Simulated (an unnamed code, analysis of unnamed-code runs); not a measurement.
# Calculated records

## MgH2 (P4_2/mnm), Mg_i by the interstitialcy path: barriers by charge state

The cell holds 73 atoms: 25 Mg and 48 H. Cell: a = 8.970 Å, b = 8.970 Å, c = 8.990 Å, α = 90.0°, β = 90.0°, γ = 90.0°. It derives from MgH2 (space group P4_2/mnm). Nearest the centre at fractional (0.345, 0.269, 0.830): Mg73 at 0.41 Å, H16 at 1.62 Å, H15 at 1.74 Å, H3 at 1.84 Å, H54 at 2.50 Å, H18 at 2.59 Å, H17 at 2.60 Å, Mg13 at 2.67 Å.

* method: plane-wave PAW DFT, r2SCAN; nudged elastic band between two relaxed defect structures (and 2 further levels or steps)
* program: the unnamed code and analysis of the unnamed code runs 0.2.0
* settings of one run: cutoff 500 eV, 1×1×1 k-mesh, hop length ideal 1.74367 Å, images 5, climbing True, optimiser lbfgs, initial path linear, NEB f tol 0.05 eV/Å
* cost: 2 runs, 41 min in all on 4 threads of Arm Neoverse V1, shared host (the runs of this entry)
* notes: One k-point samples the zone, so gaps and level spacings can miss the band edges. The program’s warnings: symmetry auto disabled.
* barrier at charge plus 2: 0.30 eV
* barrier at charge 0: 1.09 eV

The barrier is lowest at charge +2 (0.30 eV) and highest at 0 (1.09 eV). No image-charge correction is applied.

[Hosts, paths, dates, database ids (printed as entryN), source tags and the programs' standing remarks are cut or masked in the printed files.]
